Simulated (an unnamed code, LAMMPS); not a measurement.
# Settings and their price: liquid Al2O3 at 2500 K (95 atoms)

Density of this cell: 2.81 g/cm³. The cell holds 95 atoms: 38 Al and 57 O. Cell: a = 10.461 Å, b = 10.461 Å, c = 10.461 Å, α = 90.0°, β = 90.0°, γ = 90.0°. 95 atoms (38 Al, 57 O) placed at random at 2.81 g/cm³, melted at 4500 K for 20 ps at fixed volume with the Morse and Coulomb pair potential with partial charges (Pedone, Malavasi, Menziani, Cormack and Segre, J. Phys. Chem. B 110, 11780 (2006)). Snapshot at the end of a hold of 20 ps at 2500 K and fixed volume.

Geometry: as built.

Reference run: Kohn-Sham DFT, PBE, PAW (set soft_2), plane waves (unnamed code), cutoff 420 eV, Γ point, fermi-dirac smearing of 0.215 eV.

```
r.m.s. force component : 2.549 eV/Å
pressure               : 6.817 GPa
SCF cycles             : 11
time                   : 17 s on 4 threads of Arm Neoverse V2, shared host
```

Variants, in no order:
A. k-mesh 2×2×2
B. functional HSE06
C. support functions medium
D. hamiltonian.xc = "pbesol", scf.convergence.dr2_threshold = 1e-05 and scf.eigensolver.kind = "davidson"

Q: Order the variants from the smallest to the largest r.m.s. change of the forces.

C, A, D, B.

```csv
variant,"Δ force, r.m.s. (meV/Å)",share of r.m.s. force (%)
C. support functions medium,0.977,0.0383
A. k-mesh 2×2×2,17.8,0.700
"D. hamiltonian.xc = "pbesol", scf.convergence.dr2_threshold = 1e-05 and scf.eigensolver.kind = "davidson"",51.8,2.03
B. functional HSE06,196,7.68
```

[Logs are printed without paths, hosts, clocks, repeated set-up lines and the standing remarks that a program may print on its own settings, such as how far it seeks lower states.]

[Hosts, paths, dates, database ids (printed as entryN), source tags and the programs' standing remarks are cut or masked in the printed files.]
